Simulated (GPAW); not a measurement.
# Cost against accuracy in the optics of InTe

How far do the settings move the optical read-outs of InTe?

Method: DFT, PBE, plane-wave PAW (GPAW data sets), scalar-relativistic, RPA, optical limit, in GPAW 26.7.0.

This is a report of a sequence of runs, with most program output left out.

### 1. Set-up

It takes space group Pm-3m (No. 221, cubic). The conventional cell has a = 3.610 Å, b = 3.610 Å, c = 3.610 Å, α = 90.00°, β = 90.00°, γ = 90.00°. Te has 8 In at 3.13 Å nearest. Nearest to In lie 8 Te at 3.13 Å. Farther neighbours and most contacts between anions are not listed.

### 2. Ground state

The self-consistent density comes first; it also tells whether there is a gap, which decides the occupations and the need for a Drude term.

This step: DFT, PBE, plane-wave PAW (GPAW data sets), scalar-relativistic, ground state (GPAW 26.7.0).

File gs.py:

```python
from ase import Atoms
from ase.dft.bandgap import bandgap
from gpaw import GPAW, PW, FermiDirac

atoms = Atoms(['Te', 'In'],
              cell=[[3.61000000, 0.00000000, 0.00000000],
                    [0.00000000, 3.61000000, 0.00000000],
                    [0.00000000, 0.00000000, 3.61000000]],
              scaled_positions=[[0.50000000, 0.50000000, 0.50000000],
                                [0.00000000, 0.00000000, 0.00000000]],
              pbc=[True, True, True])
atoms.calc = GPAW(mode=PW(450), xc='PBE', kpts={'size': (6, 6, 6), 'gamma': True},
                  occupations=FermiDirac(0.05), maxiter=150, txt='gs.txt')
print('energy (eV)', atoms.get_potential_energy())
print('Fermi level (eV)', atoms.calc.get_fermi_level())
print('valence electrons', atoms.calc.get_number_of_electrons())
print('gap (eV)', bandgap(atoms.calc, output=None)[0])
print('direct gap (eV)', bandgap(atoms.calc, direct=True, output=None)[0])
atoms.calc.write('gs.gpw')
```

Run with:

```
$ OMP_NUM_THREADS=1 python gs.py
```

Wall time 4.5 s (1 thread of Arm Neoverse V2, shared host); peak memory 0.13 GiB.

Read-outs, printed or worked out from the files:

```
energy       : -5.736 eV
Fermi energy : 9.190 eV
electrons    : 19
```

There are states at the Fermi level within the smearing, so the occupations stay smeared and the carriers get a Drude term.

### 3. Bands for the response

The response needs many more empty bands than the density does.

This step: DFT, PBE, plane-wave PAW (GPAW data sets), scalar-relativistic, bands at fixed density (GPAW 26.7.0).

File nscf.py:

```python
from ase.dft.bandgap import bandgap
from gpaw import GPAW, FermiDirac

calc = GPAW('gs.gpw').fixed_density(kpts={'size': (12, 12, 12), 'gamma': True}, nbands=41, convergence={'bands': 35},
                                    occupations=FermiDirac(0.05), txt='nscf.txt')
print('gap (eV)', bandgap(calc, output=None)[0])
print('direct gap (eV)', bandgap(calc, direct=True, output=None)[0])
print('top band over the Fermi level (eV)', min(calc.get_eigenvalues(kpt=k)[34] for k in range(len(calc.get_ibz_k_points()))) - calc.get_fermi_level())
calc.write('full.gpw', mode='all')
```

Run with:

```
$ OMP_NUM_THREADS=1 python nscf.py
```

Run time: 78 s. Hardware: 1 thread; peak memory 0.21 GiB.

### 4. Dielectric function, RPA

Transitions between filled and empty bands, summed over the zone, give the optical response, so mesh, band count and broadening shape it.

The induced potential is part of this response.

This step: DFT, PBE, plane-wave PAW (GPAW data sets), scalar-relativistic, RPA, optical limit (GPAW 26.7.0).

File df.py:

```python
from gpaw.response.df import DielectricFunction

df = DielectricFunction('full.gpw', frequencies={'type': 'nonlinear', 'domega0': 0.03, 'omega2': 8},
                        ecut=50,
                        eta=0.2,
                        nbands=35,
                        rate=0.03,
                        txt='df.txt')
for direction in ['x']:
    df.get_dielectric_function(xc='RPA', direction=direction, filename=f'df_{direction}.csv')
```

Run with:

```
$ OMP_NUM_THREADS=1 python df.py
```

It took 12 s on 1 thread; peak memory 0.24 GiB.

Sum at mesh points, not converged in k. Im ε, E ∥ x against photon energy; read off at these points:

photon energy (eV), Im ε, E ∥ x and a bar:
```
     0.50         56 ##############################
     1.00         14 #######
     1.50         18 ##########
     2.00         26 ##############
     2.50         17 #########
     2.86         20 ##########
     3.00         19 ##########
     3.50         14 #######
     4.00         11 ######
     4.50         10 #####
     5.00          7 ###
     5.50          6 ###
     6.00          4 ##
     6.50          4 ##
     7.00          3 #
     7.50          2 #
     8.00          2 #
     8.50          2 #
     9.00          1 
     9.50          1 
    10.00          1 
    10.50          1 
    11.00          1 
    11.50          0 
    12.00          1 
    12.50          1 
    13.00          1 
    13.50          0 
    14.00          1 
    14.50          0
```

### 5. Broadening, 0.5 eV

The broadening is typed; it stands in for lifetimes and for the finite mesh, and it sets peak heights.

df.py, as its differences from that of step 4:

```diff
@@ -4,3 +4,3 @@
                         ecut=50,
-                        eta=0.2,
+                        eta=0.5,
                         nbands=35,
```

Run with:

```
$ OMP_NUM_THREADS=1 python df.py
```

The job ended after 12 s (1 thread; peak memory 0.24 GiB).

The runs together. Table of Im ε by photon energy; read off at these points:

```
photon energy (eV)  base run  broadening, 0.5 eV
              0.50      56.4                55.5
              1.00      14.3                14.9
              1.50      18.5                16.0
              2.00      25.7                18.9
              2.50      17.2                16.9
              2.86      20.0                16.3
              3.00      18.9                15.9
              3.50      14.1                13.4
              4.00      11.5                11.1
              4.50      10.3                9.21
              5.00      6.78                7.14
              5.50      6.00                5.90
              6.00      4.20                4.65
              6.50      3.83                3.88
              7.00      3.15                3.25
              7.50      2.41                2.60
              8.00      1.95                2.10
              8.50      1.51                1.66
              9.00      1.14                1.40
              9.50      1.11                1.28
             10.00      1.17                1.16
             10.50     0.903               0.955
             11.00     0.569               0.741
             11.50     0.493               0.648
             12.00     0.581               0.658
             12.50     0.699               0.682
             13.00     0.549               0.615
             13.50     0.484               0.552
             14.00     0.513               0.536
             14.50     0.476               0.505
```

### 6. Carrier damping, 0.4 eV

The Drude term's damping is changed.

df.py, as its differences from that of step 5:

```diff
@@ -4,5 +4,5 @@
                         ecut=50,
-                        eta=0.5,
+                        eta=0.2,
                         nbands=35,
-                        rate=0.03,
+                        rate=0.4,
                         txt='df.txt')
```

Run with:

```
$ OMP_NUM_THREADS=1 python df.py
```

It took 12 s on 1 thread; peak memory 0.24 GiB.

The runs together. Im ε against photon energy; read off at these points:

```csv
photon energy (eV),base run,"carrier damping, 0.4 eV"
0.50,56.4,-
1.00,14.3,-
1.50,18.5,38.6
2.00,25.7,34.7
2.50,17.2,22.0
2.86,20.0,23.2
3.00,18.9,21.7
3.50,14.1,15.9
4.00,11.5,12.7
4.50,10.3,11.1
5.00,6.78,7.40
5.50,6.00,6.47
6.00,4.20,4.56
6.50,3.83,4.11
7.00,3.15,3.38
7.50,2.41,2.60
8.00,1.95,2.10
8.50,1.51,1.64
9.00,1.14,1.25
9.50,1.11,1.20
10.00,1.17,1.25
10.50,0.903,0.971
11.00,0.569,0.628
11.50,0.493,0.545
12.00,0.581,0.626
12.50,0.699,0.739
13.00,0.549,0.585
13.50,0.484,0.516
14.00,0.513,0.542
14.50,0.476,0.502
```

The most distinct maxima of the Im ε (base run) lie at 2.06 and 2.86 eV, the highest at 2.06 eV. 

### 7. Coarser mesh, 8×8×8

The spectrum is a sum over the zone, so the mesh is the first thing to converge.

This step: DFT, PBE, plane-wave PAW (GPAW data sets), scalar-relativistic, bands at fixed density (GPAW 26.7.0).

nscf.py, as its differences from that of step 3:

```diff
@@ -3,3 +3,3 @@
 
-calc = GPAW('gs.gpw').fixed_density(kpts={'size': (12, 12, 12), 'gamma': True}, nbands=41, convergence={'bands': 35},
+calc = GPAW('gs.gpw').fixed_density(kpts={'size': (8, 8, 8), 'gamma': True}, nbands=41, convergence={'bands': 35},
                                     occupations=FermiDirac(0.05), txt='nscf.txt')
```

Run with:

```
$ OMP_NUM_THREADS=1 python nscf.py
```

The job ended after 33 s (1 thread; peak memory 0.17 GiB).

### 8. Dielectric function on the coarser mesh, 8×8×8

This step: DFT, PBE, plane-wave PAW (GPAW data sets), scalar-relativistic, RPA, optical limit (GPAW 26.7.0).

df.py, as its differences from that of step 6:

```diff
@@ -6,3 +6,3 @@
                         nbands=35,
-                        rate=0.4,
+                        rate=0.03,
                         txt='df.txt')
```

Run with:

```
$ OMP_NUM_THREADS=1 python df.py
```

Run time: 6.1 s. Hardware: 1 thread; peak memory 0.23 GiB.

The sum runs over mesh points 0.22 Å⁻¹ apart with no interpolation, so peaks are partly noise of the mesh, and the Drude plasma energy, a sum over the Fermi surface, isn't converged.

The runs together. The Im ε by photon energy; read off at these points:

| photon energy (eV) | base run | dielectric function on the coarser mesh, 8×8×8 |
| --- | --- | --- |
| 0.50 | 56.4 | 37.0 |
| 1.00 | 14.3 | 14.0 |
| 1.50 | 18.5 | 21.7 |
| 2.00 | 25.7 | 37.0 |
| 2.10 | 25.5 | 39.6 |
| 2.50 | 17.2 | 14.6 |
| 2.86 | 20.0 | 15.6 |
| 3.00 | 18.9 | 20.2 |
| 3.26 | 17.1 | 21.9 |
| 3.50 | 14.1 | 17.0 |
| 4.00 | 11.5 | 10.4 |
| 4.50 | 10.3 | 7.07 |
| 5.00 | 6.78 | 7.03 |
| 5.50 | 6.00 | 6.71 |
| 6.00 | 4.20 | 5.04 |
| 6.50 | 3.83 | 3.07 |
| 7.00 | 3.15 | 2.14 |
| 7.50 | 2.41 | 2.14 |
| 8.00 | 1.95 | 2.87 |
| 8.50 | 1.51 | 1.90 |
| 9.00 | 1.14 | 1.46 |
| 9.50 | 1.11 | 1.29 |
| 10.00 | 1.17 | 0.653 |
| 10.50 | 0.903 | 0.566 |
| 11.00 | 0.569 | 0.573 |
| 11.50 | 0.493 | 0.644 |
| 12.00 | 0.581 | 0.577 |
| 12.50 | 0.699 | 0.633 |
| 13.00 | 0.549 | 0.501 |
| 13.50 | 0.484 | 0.565 |
| 14.00 | 0.513 | 0.614 |
| 14.50 | 0.476 | 0.510 |

### 9. Results

What this shows: The carriers' damping of 0.03 eV is typed, not computed; it shapes the response at the lowest energies. Spin-orbit coupling is left out although heavy atoms are present. GPAW's carrier term has the form −ωp²/(ω + i·rate)², which damps like twice the rate and fails at low energy, so the curves leave the lowest energies out. In the base run the sum runs over mesh points 0.15 Å⁻¹ apart with no interpolation, so peaks are partly noise of the mesh, and the Drude plasma energy, a sum over the Fermi surface, isn't converged.

[Machine, clock and banner lines and Python warnings are left out of the logs.]

[Logs are printed without paths, hosts, clocks, repeated set-up lines and the standing remarks that a program may print on its own settings, such as how far it seeks lower states.]

[Hosts, paths, dates, database ids (printed as entryN), source tags and the programs' standing remarks are cut or masked in the printed files.]
